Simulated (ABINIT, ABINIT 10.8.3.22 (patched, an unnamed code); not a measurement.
## Ca2FeH6 (Fm-3m): G0W0 with ABINIT, start to end

How does a plane-wave GW calculation on Ca2FeH6 (Fm-3m) run from the first input to the gap?

Method: LDA and many-body steps on it, plane waves, in ABINIT 10.8.3.22 (patched build).

Report form: the programs' logs are mostly left out.

## Step 1: The starting structure

The structure is cubic, space group Fm-3m (No. 225). The conventional cell has a = 6.992 Å, b = 6.992 Å, c = 6.992 Å, α = 90.00°, β = 90.00°, γ = 90.00°. Ca has 12 H at 2.48 Å nearest. Nearest to Fe lie 6 H at 1.59 Å. Nearest to H lie 1 Fe at 1.59 Å and 4 H at 2.25 Å and 4 Ca at 2.48 Å. Farther neighbours are not listed.

The cell and positions are those that the Materials Project relaxed with its own functionals (PBE, PBE+U or r2SCAN), kept fixed.

## Step 2: Ground state

This step: ABINIT 10.8.3.22 (patched build); DFT, LDA, plane waves, norm-conserving pseudopotentials.

The ground-state density comes first.

Contents of run.abi:

```
acell 3*1.0 Angstrom
rprim 
  0.000000000000 3.496077550000 3.496077550000
  3.496077550000 0.000000000000 3.496077550000
  3.496077550000 3.496077550000 0.000000000000
ntypat 3
znucl 20 26 1
natom 9
typat 1 1 2 3 3 3 3 3 3
xred 
  0.250000000000 0.250000000000 0.250000000000
  0.750000000000 0.750000000000 0.750000000000
  0.000000000000 0.000000000000 0.000000000000
  0.771967350000 0.228032650000 0.228032650000
  0.228032650000 0.771967350000 0.771967350000
  0.228032650000 0.771967350000 0.228032650000
  0.771967350000 0.228032650000 0.771967350000
  0.228032650000 0.228032650000 0.771967350000
  0.771967350000 0.771967350000 0.228032650000
pp_dirpath "pseudos"
pseudos "Ca.upf, Fe.upf, H.upf"
ecut 39
ngkpt 6 6 6
nshiftk 1
shiftk 0 0 0
kptopt 1
chksymbreak 0
nband 29
occopt 1
tolvrs 1e-10
nstep 60
prtwf 0
optforces 0
optstress 0
indata_prefix "in"
outdata_prefix "out"
tmpdata_prefix "tmp"
```

Run with:

```
$ abinit run.abi > log
```

Wall time 3.1 min (1 MPI rank of Arm Neoverse V1, shared host); peak memory 0.13 GiB.

This step gave:

| Quantity | Value |
| --- | --- |
| total energy | -5612.2427 eV |
| gap | 1.208 eV |
| k of the valence top | -0.3333, 0.5, 0.1667 |
| k of the conduction bottom | 0.5, 0.5, 0 |
| least direct gap | 1.215 eV |

The gap is indirect, with the least direct gap 0.007 eV higher.

## Step 3: Bands along the symmetry lines

Levels along a band path, at the cheap level, show where the edges lie and whether the meshes to come will hold them.

run.abi, as its differences from that of step 2:

```diff
@@ -22,14 +22,40 @@
 ecut 39
-ngkpt 6 6 6
-nshiftk 1
-shiftk 0 0 0
-kptopt 1
-chksymbreak 0
-nband 29
-occopt 1
-tolvrs 1e-10
-nstep 60
+iscf -2
+irdden 1
+kptopt 0
+nkpt 26
+kpt 
+  0.00000000 0.00000000 0.00000000
+  0.12500000 0.00000000 0.12500000
+  0.25000000 0.00000000 0.25000000
+  0.37500000 0.00000000 0.37500000
+  0.50000000 0.00000000 0.50000000
+  0.53125000 0.06250000 0.53125000
+  0.56250000 0.12500000 0.56250000
+  0.59375000 0.18750000 0.59375000
+  0.62500000 0.25000000 0.62500000
+  0.37500000 0.37500000 0.75000000
+  0.28125000 0.28125000 0.56250000
+  0.18750000 0.18750000 0.37500000
+  0.09375000 0.09375000 0.18750000
+  0.00000000 0.00000000 0.00000000
+  0.12500000 0.12500000 0.12500000
+  0.25000000 0.25000000 0.25000000
+  0.37500000 0.37500000 0.37500000
+  0.50000000 0.50000000 0.50000000
+  0.50000000 0.43750000 0.56250000
+  0.50000000 0.37500000 0.62500000
+  0.50000000 0.31250000 0.68750000
+  0.50000000 0.25000000 0.75000000
+  0.50000000 0.18750000 0.68750000
+  0.50000000 0.12500000 0.62500000
+  0.50000000 0.06250000 0.56250000
+  0.50000000 0.00000000 0.50000000
+istwfk *1
+nband 28
+nbdbuf 2
+tolwfr 1e-08
+nstep 40
 prtwf 0
-optforces 0
-optstress 0
+prtvol 0
 indata_prefix "in"
```

Run with:

```
$ abinit run.abi > log
```

Run time: 3.2 min. Hardware: 1 MPI rank; peak memory 0.14 GiB.

Numbers from this step:

```
gap                        : 1.206 eV
k of the valence top       : 0.5, 0.25, 0.75
k of the conduction bottom : 0.5, 0, 0.5
least direct gap           : 1.215 eV
```

The gap is 1.206 eV, −0.002 eV from the run before at this level.

Electronic bands along the path, in eV, zero at the top of the highest filled band:

```tsv
point	band 18	band 19	band 20	band 21	band 22	band 23	band 24	band 25
Γ	-2.97	-0.07	-0.07	-0.07	2.68	2.68	4.56	6.13
halfway	-2.74	-0.30	-0.04	-0.04	2.03	2.74	4.14	4.82
X	-2.51	-0.61	-0.01	-0.01	1.21	2.84	3.18	4.11
halfway	-2.40	-0.51	-0.02	-0.01	1.30	2.92	3.23	3.71
U	-2.24	-0.33	-0.05	-0.03	1.51	3.16	3.16	3.38
jump to K	-2.24	-0.33	-0.05	-0.03	1.51	3.16	3.16	3.38
halfway	-2.39	-0.18	-0.09	-0.07	2.47	2.52	4.12	4.60
Γ	-2.97	-0.07	-0.07	-0.07	2.68	2.68	4.56	6.13
halfway	-2.58	-0.17	-0.08	-0.08	2.61	2.61	4.53	4.98
L	-2.22	-0.25	-0.09	-0.09	2.59	2.59	3.47	4.17
halfway	-2.21	-0.17	-0.13	-0.05	1.90	2.73	3.62	3.66
W	-2.27	-0.17	-0.17	0.00	1.62	2.99	3.25	3.25
halfway	-2.36	-0.42	-0.05	0.00	1.38	2.99	3.26	3.47
X	-2.51	-0.61	-0.01	-0.01	1.21	2.84	3.18	4.11
```

## Step 4: Empty states on the mesh, 2×2×2 mesh, 68 bands

The sums over transitions need many empty states on a uniform mesh; this step solves for them.

Contents of run.abi:

```
acell 3*1.0 Angstrom
rprim 
  0.000000000000 3.496077550000 3.496077550000
  3.496077550000 0.000000000000 3.496077550000
  3.496077550000 3.496077550000 0.000000000000
ntypat 3
znucl 20 26 1
natom 9
typat 1 1 2 3 3 3 3 3 3
xred 
  0.250000000000 0.250000000000 0.250000000000
  0.750000000000 0.750000000000 0.750000000000
  0.000000000000 0.000000000000 0.000000000000
  0.771967350000 0.228032650000 0.228032650000
  0.228032650000 0.771967350000 0.771967350000
  0.228032650000 0.771967350000 0.228032650000
  0.771967350000 0.228032650000 0.771967350000
  0.228032650000 0.228032650000 0.771967350000
  0.771967350000 0.771967350000 0.228032650000
pp_dirpath "pseudos"
pseudos "Ca.upf, Fe.upf, H.upf"
ecut 39
ngkpt 2 2 2
nshiftk 1
shiftk 0 0 0
kptopt 1
chksymbreak 0
iscf -2
irdden 1
istwfk *1
nband 68
nbdbuf 6
tolwfr 1e-09
nstep 60
prtvol 0
indata_prefix "in"
outdata_prefix "out"
tmpdata_prefix "tmp"
```

Run with:

```
$ abinit run.abi > log
```

The job ended after 34 s (1 MPI rank; peak memory 0.09 GiB).

Numbers from this step:

```yaml
gap: 1.215 eV
k_of_the_valence_top: 0.5, 0.5, 0
k_of_the_conduction_bottom: 0.5, 0.5, 0
least_direct_gap: 1.215 eV
k_points_computed: 3
lowest_point_of_the_top_converged_band_above_the_valence_top: 25.97 eV
```

On this mesh the gap is 1.215 eV.

## Step 5: Screening, 2×2×2 mesh, 62 bands, screening to 98 eV

The RPA dielectric matrix is built and inverted for each q.

This step: RPA screening on LDA, plane waves, norm-conserving pseudopotentials.

run.abi, as its differences from that of step 4:

```diff
@@ -27,10 +27,11 @@
 chksymbreak 0
-iscf -2
-irdden 1
 istwfk *1
-nband 68
-nbdbuf 6
-tolwfr 1e-09
-nstep 60
-prtvol 0
+occopt 1
+irdwfk 1
+optdriver 3
+nband 62
+ecuteps 3.6
+inclvkb 2
+awtr 1
+symchi 1
 indata_prefix "in"
```

Run with:

```
$ abinit run.abi > log
```

The job ended after 21 s (1 MPI rank; peak memory 0.3 GiB).

This step gave:

```
ε∞ with local fields, on this mesh, along the program's q direction : 5.054
the same without local fields                                       : 5.906
plasma frequency                                                    : 26.03 eV
plane waves in the screening matrix                                 : 169
```

Local fields lower ε∞ by 14 %. On a Γ-centred mesh this coarse the value itself is usually too large, while a short band sum pulls it down.

## Step 6: Self-energy, 2×2×2 mesh, 62 bands, screening to 98 eV

The self-energy is evaluated for the states that the input lists, and the levels follow from it, in one-shot runs by the linearised quasiparticle equation.

This step: G0W0 on LDA, plane waves, norm-conserving pseudopotentials.

run.abi, as its differences from that of step 5:

```diff
@@ -30,8 +30,17 @@
 irdwfk 1
-optdriver 3
+optdriver 4
 nband 62
+gwcalctyp 0
+ecutsigx 39
+symsigma 1
+nkptgw 2
+kptgw 
+  0.5000000000 0.5000000000 0.0000000000
+  0.0000000000 0.0000000000 0.0000000000
+bdgw 
+  20 23
+  19 23
 ecuteps 3.6
-inclvkb 2
-awtr 1
-symchi 1
+irdscr 1
+ppmodel 1
 indata_prefix "in"
```

Run with:

```
$ abinit run.abi > log
```

It took 8.4 s on 1 MPI rank; peak memory 0.33 GiB.

This step gave:

| Quantity | Value |
| --- | --- |
| G0W0 gap on the points computed | 2.366 eV |
| starting gap on the mesh | 1.215 eV |
| k of the valence top | 0.5, 0.5, 0 |
| k of the conduction bottom | 0.5, 0.5, 0 |
| Z at the valence top | 0.726 |
| Z at the conduction bottom | 0.771 |
| least direct G0W0 gap on the computed points | 2.366 eV |

The gap on the mesh goes from 1.21 eV to 2.37 eV, a correction of +1.15 eV.

Limits: finite bands, cutoff and mesh; no spin polarisation; d states lean on the start; coarse k mesh. v1 is the top filled band, c1 the lowest empty one. Levels before and after the correction, in eV, zero at the valence-band top of each column:

```tsv
	conduction bottom	valence top
Kohn-Sham	1.21	0.00
G0W0	2.37	0.00
```

```tsv
	level	energy (eV)
Kohn-Sham	(0.5 0.5 0) v2-v1	0.000
Kohn-Sham	(0.5 0.5 0) c1	1.215
Kohn-Sham	(0.5 0.5 0) c2	2.849
G0W0	(0.5 0.5 0) v2-v1	0.000
G0W0	(0.5 0.5 0) c1	2.366
G0W0	(0.5 0.5 0) c2	4.364
```

## Step 7: Where the time went

Times are wall times on 1 MPI rank of Arm Neoverse V1, shared host, good to a factor of about two.

```tsv
step	time	share	memory (GiB)
ground state	3.1 min	42 %	0.13
bands along the symmetry lines	3.2 min	44 %	0.14
empty states on the mesh	34 s	8 %	0.09
screening	21 s	5 %	0.3
self-energy	8.4 s	2 %	0.33
```

## Step 8: Results

| Quantity | Value |
| --- | --- |
| LDA gap | 1.21 eV, indirect (only 9 meV under the direct gap) |
| G0W0 gap on the mesh | 2.37 eV |
| GW settings | 2×2×2 mesh, 62 bands, screening to 98 eV, Godby-Needs plasmon pole |
| known limits | not at the basis limit; no spin polarisation; d states lean on the start; coarse k mesh |

G0W0 moves the gap on the mesh from 1.21 eV to 2.37 eV (+1.15 eV), with Z of 0.73 and 0.77 at the edges. Local fields lower the RPA ε∞ on this mesh from 5.91 to 5.05; a Γ-centred mesh this coarse tends to raise both, most where the direct gap is narrow, while a short band sum lowers them. Only 2 of the mesh's irreducible points were corrected, so a valley elsewhere could overtake. Bands and cutoff are finite, so the gap is not at the basis limit. The miss can reach some tenths of an eV and take either sign; the mesh is an error of its own. In the G0W0 run levels were corrected at 2 k points alone, so a gap called «on the mesh» is the least over those, and an edge elsewhere would be missed. The 2×2×2 mesh is coarse for this cell, which bears on the long-range parts of exchange and screening. The runs have no spin polarisation. For a closed low-spin shell that is the natural state; where a d or f shell is open it is a constraint, and the gap is then not the crystal's own. With d states at the gap, one-shot GW leans hard on its start.

[Paths, hosts, dates, memory and timing lines, banners, echoed tables and standing remarks are left out of the program output.]

[Logs are printed without paths, hosts, clocks, repeated set-up lines and the standing remarks that a program may print on its own settings, such as how far it seeks lower states.]

[Runs of the session that timed out or met a known fault of the program may be left out.]

[Hosts, paths, dates, database ids (printed as entryN), source tags and the programs' standing remarks are cut or masked in the printed files.]

[G0W0 gaps are taken among the corrected bands and points alone; a level outside them can change the order at an edge.]

[Where the unnamed code stands beside ABINIT at settings called matched, ABINIT's density can come from a denser mesh and the files from another edition; pairs whose starting gaps differed by over 0.03 eV were left out, so agreement reads better than it is.]
